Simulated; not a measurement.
# CF4 molecule as a reference phase

Wanted: CF4 molecule at rest, in the settings of the defect cells.

Main program and level: unnamed code; plane-wave PAW DFT, PBEsol; relaxation of a reference phase for chemical potentials; PAW set soft_1.

### Step 1. The structure

The cell holds 5 atoms: 1 C and 4 F. Its edges and angles: a = 11.000 Å, b = 11.500 Å, c = 12.000 Å, α = 90.0°, β = 90.0°, γ = 90.0°. Vacuum lies along a, b and c.

### Step 2. Reference phase

The atoms that the input leaves free are moved downhill until their forces fall under the threshold; the cell stays fixed.

pbesol/input.yaml reads:

```yaml
crystal:
  lattice:
    - [11.0, 0.0, 0.0]
    - [0.0, 11.5, 0.0]
    - [0.0, 0.0, 12.0]
  atoms:
    - { symbol: C, position: [0.5, 0.5, 0.5] }
    - { symbol: F, position: [0.569767, 0.566734, 0.563953] }
    - { symbol: F, position: [0.430233, 0.433266, 0.563953] }
    - { symbol: F, position: [0.430233, 0.566734, 0.436047] }
    - { symbol: F, position: [0.569767, 0.433266, 0.436047] }
basis:
  ecutwfc: 420
  xc_grid: 2
hamiltonian:
  xc: pbesol
  pseudopotentials: { kind: paw, paw: { folder: soft_1 }, xc_functional: pbe }
kpoints:
  mp_grid: { grid: [1, 1, 1] }
scf:
  occupations: { method: fixed }
  max_iter: 150
output:
  forces: true
relax:
  f_tol: 0.01
  max_steps: 60
checkpoint:
  write: "../pbesol.run"
  compress: false
  write_wavefunctions: false
  write_every: 100000
```

The run is started by

```
> dft run input.yaml --threads 4 --pin off --max-ram 6594MiB --backend cpu --events-out ev --progress --plain --runs-dir out
```

Numbers of over 12 decimals in the logs are rounded to 6 here.

Log:

```text
[... repeated set-up lines and file paths are left out, and long positions are rounded to six places ...]
Engine: dft, aarch64-unknown-linux-gnu
Pseudopotentials: kind: paw
Pseudopotential: C, paw, valence charge 4, recommended cutoff 420 eV (normal), soft_1/C.paw
Pseudopotential: F, paw, valence charge 7, recommended cutoff 420 eV (normal), soft_1/F.paw
Functional definition: PBEsol
  exchange = pbesol_x
  correlation = pbesol_c
Crystal: 5 atoms, lattice volume = 1518.000 Å³
Basis set: ecut = 420 eV, 29699 PW (Γ), exchange–correlation on 150×160×162 points (8 copies of the dense FFT grid, shifted against one another)
Bands: 21, of which v1, the nominal top of the filled ones, is band 16 counted from 1 (15 counted from 0)
Symmetry: 4 space group operations
Space group: P222 (ITA 16), of the structure as read, at distance tolerance 1.1e-4 Å
k-points: 1
Non-local potential: C, projectors of the file, l = 0: 2, l = 1: 2, l = 2: 1
Non-local potential: F, projectors of the file, l = 0: 2, l = 1: 2, l = 2: 1
PAW form: soft (Blöchl's): semilocal exchange-correlation on the pseudo side does not see the compensation charge
PAW frozen core: C, regenerated for the run's functional, and the local potential with it (the file was generated under x = pbe(κ = 0.804, μ = 0.219515), c = pbe(β = 0.066725))
PAW frozen core: F, regenerated for the run's functional, and the local potential with it (the file was generated under x = pbe(κ = 0.804, μ = 0.219515), c = pbe(β = 0.066725))
PAW one-centre angular grid: C, 110 points (default); XC on 64 Gauss nodes
PAW one-centre angular grid: F, 110 points (default); XC on 64 Gauss nodes
Initial density: superposition of atomic densities (neutral atoms: chi_scale 0, normalization atom)
Initial wavefunctions: pseudopotential atomic-orbital guess
Functional: x = pbesol(κ = 0.804, μ = 0.123457), c = pbesol(β = 0.046)
SCF iter   1: F=—  HF=-3448.315982 eV  |F-HF|=—  |Δ(HF+E_count)|=         —  Δρ=2.21e-2  dr2=4.50e0  ethr=3.10e-3  ⟨swp⟩=4.0  Hψ=86  notcnv=0  defer=2
preconditioner: auto → Resta (q_TF=auto, 1.434 Å⁻¹)  ε∞=1.1  [insulator: Δε(μ)=10.981 eV  Ē_g=14.295 eV  n_scr=80 (ndim 8)  ℏωp=4.7 eV  f_vac=0.925  ε∞_Penn≈1.1  vacuum switching on, ρ_ref=1.5e-2 e/Å³]
SCF iter   2: F=—  HF=-3447.194749 eV  |F-HF|=—  |Δ(HF+E_count)|=    1.12e0  Δρ=1.19e-2  dr2=6.93e-1  ethr=3.10e-3  ⟨swp⟩=3.0  Hψ=65  notcnv=0  defer=1
SCF iter   3: F=—  HF=-3447.024402 eV  |F-HF|=—  |Δ(HF+E_count)|=   1.70e-1  Δρ=4.92e-3  dr2=7.01e-2  ethr=2.16e-3  ⟨swp⟩=2.0  Hψ=36  notcnv=0  defer=1
automatic band count: iteration 3 solves 20 bands in place of 21: the levels show a gap, and the empty bands left out lie too high to hold charge; the band table lists the bands solved (type scf.n_extra_bands for more)
SCF iter   4: F=—  HF=-3447.024567 eV  |F-HF|=—  |Δ(HF+E_count)|=   1.64e-4  Δρ=5.20e-4  dr2=8.57e-4  ethr=2.19e-4  ⟨swp⟩=2.0  Hψ=40  notcnv=0
SCF iter   5: F=—  HF=-3447.024983 eV  |F-HF|=—  |Δ(HF+E_count)|=   4.16e-4  Δρ=4.66e-5  dr2=1.23e-5  ethr=2.68e-6  ⟨swp⟩=3.0  Hψ=40  notcnv=0  defer=2
SCF iter   6: F=-3447.024987 eV  HF=-3447.024988 eV  |F-HF|=8.48e-7  |Δ(HF+E_count)|=   4.64e-6  Δρ=1.17e-5  dr2=1.25e-6  ethr=7.81e-9  ⟨swp⟩=5.0  Hψ=78  notcnv=0
SCF 1 converged in 6 iterations: F = -3447.024987 eV  dr2 = 1.25e-6
  greatest PAW one-centre occupation: 0.932 electrons in one spin orbital (limit 2), on the F atom at site 4 (counted from 0), in its partial waves of l = 0
relax step   1: F+E_penalty+E_count = -3447.02498669 eV  Δ(F+E_penalty+E_count) = +0.000e0 eV  max|allowed force component| = 7.828e-3 eV/Å  Δτ_max = 0.0000 Å  (6 SCF iters, dr2 threshold 2.50e-6 eV, accepted)
Initial density: handed on by an earlier stage of this run
Initial wavefunctions: those handed on with the density
iter 1 solved again at ethr=3.90e-9 eV; its pass at ethr=3.10e-3 eV (dr2=1.25e-6 eV) is discarded
SCF iter   1: F=—  HF=-3447.024942 eV  |F-HF|=—  |Δ(HF+E_count)|=         —  Δρ=1.18e-5  dr2=1.24e-6  ethr=3.90e-9  ⟨swp⟩=1.0  Hψ=62  notcnv=0
automatic band count: iteration 1 solves 19 bands in place of 21: the levels show a gap, and the empty bands left out lie too high to hold charge; the band table lists the bands solved (type scf.n_extra_bands for more)
SCF iter   2: F=-3447.024987 eV  HF=-3447.024987 eV  |F-HF|=2.06e-8  |Δ(HF+E_count)|=   4.51e-5  Δρ=2.98e-6  dr2=4.86e-8  ethr=3.13e-10  ⟨swp⟩=3.0  Hψ=85  notcnv=0
SCF 2 converged in 2 iterations: F = -3447.024987 eV  dr2 = 4.86e-8
relax step   2: F+E_penalty+E_count = -3447.02498719 eV  Δ(F+E_penalty+E_count) = -5.065e-7 eV  max|allowed force component| = 7.035e-3 eV/Å  Δτ_max = 0.0000 Å  (2 SCF iters, accepted)
SCF converged after 2 iterations
Free energy (F): -3447.024987 eV
Harris-Foulkes:  -3447.024987 eV  (|F-HF|=2.06e-8)
Internal energy: -3447.024987 eV  (E = F + TS)
E sigma→0 (E₀):  -3447.024987 eV
Fermi energy:    -10.084441 eV
--- Per-component energies (eV) ---
  E_band       = -562.870785
  E_kinetic    = 872.940596
  E_local      = -8606.229017  (includes V_loc(G=0)·N_el)
  E_nonlocal   = 371.808497
  E_hartree    = 3769.883932
  E_xc         = -345.985263
  E_vxc        = -443.733394  (∫ρ·V_xc dr)
  E_paw        = -887.659384  (= ΣΔE_a)
  E_vpaw       = -297.429817  (= ΣTr[D̂ρ^β])
  E_aug_tail   = 0.002793  (compensation charges beyond the density's cutoff)
  E_ewald      = 1378.021990
  E_core_change = 0.190871  (= ΣΔE_core)
  E_smearing   = -0.000000  (= −TS)
  E_closure    = -0.000000  (closes the sum)
  Σ components = -3447.024987   (vs F -3447.024987, Δ=0.00e0)
--- Forces (eV/Å), atoms counted from 1 ---
  atom   1  C      0.00000000     0.00000000     0.00000000
  atom   2  F     -0.00684602    -0.00703484    -0.00676865
  atom   3  F      0.00684602     0.00703484    -0.00676865
  atom   4  F      0.00684602    -0.00703484     0.00676865
  atom   5  F     -0.00684602     0.00703484     0.00676865
  max |Σ_I F_I| component: 8.67e-19 eV/Å
--- Relaxed structure (2 steps of the walk, 2 accepted, 0 SCFs on fresh bases) ---
  F+E_penalty+E_count = -3447.02498719 eV   max|allowed force component| = 7.035e-3 eV/Å
  atoms:
    - { symbol: C, position: [0.5, 0.5, 0.5] }
    - { symbol: F, position: [0.569767, 0.566734, 0.563953] }
    - { symbol: F, position: [0.430233, 0.433266, 0.563953] }
    - { symbol: F, position: [0.430233, 0.566734, 0.436047] }
    - { symbol: F, position: [0.569767, 0.433266, 0.436047] }
```

Run time: 1.9 s. Hardware: 4 threads of Arm Neoverse V1, shared host; peak memory 0.74 GiB.

No atom moved by 0.005 Å in the relaxation.

Numbers from this step:

```yaml
energy_per_atom_on_the_program_s_zero: -689.4050 eV
```

### Step 3. Results

| Property | Result |
| --- | --- |
| formation energy from C (diamond) and F (F2 molecule) | -1.951 eV/atom |

What this shows: The energy per atom is on the program's own zero and has a meaning only in differences between runs alike.

[Logs are printed without paths, hosts, clocks, repeated set-up lines and the standing remarks that a program may print on its own settings, such as how far it seeks lower states.]

[Elemental Th, Pa, Ac and Ra were run at their measured lattice, without relaxation.]

[Hosts, paths, dates, database ids (printed as entryN), source tags and the programs' standing remarks are cut or masked in the printed files.]
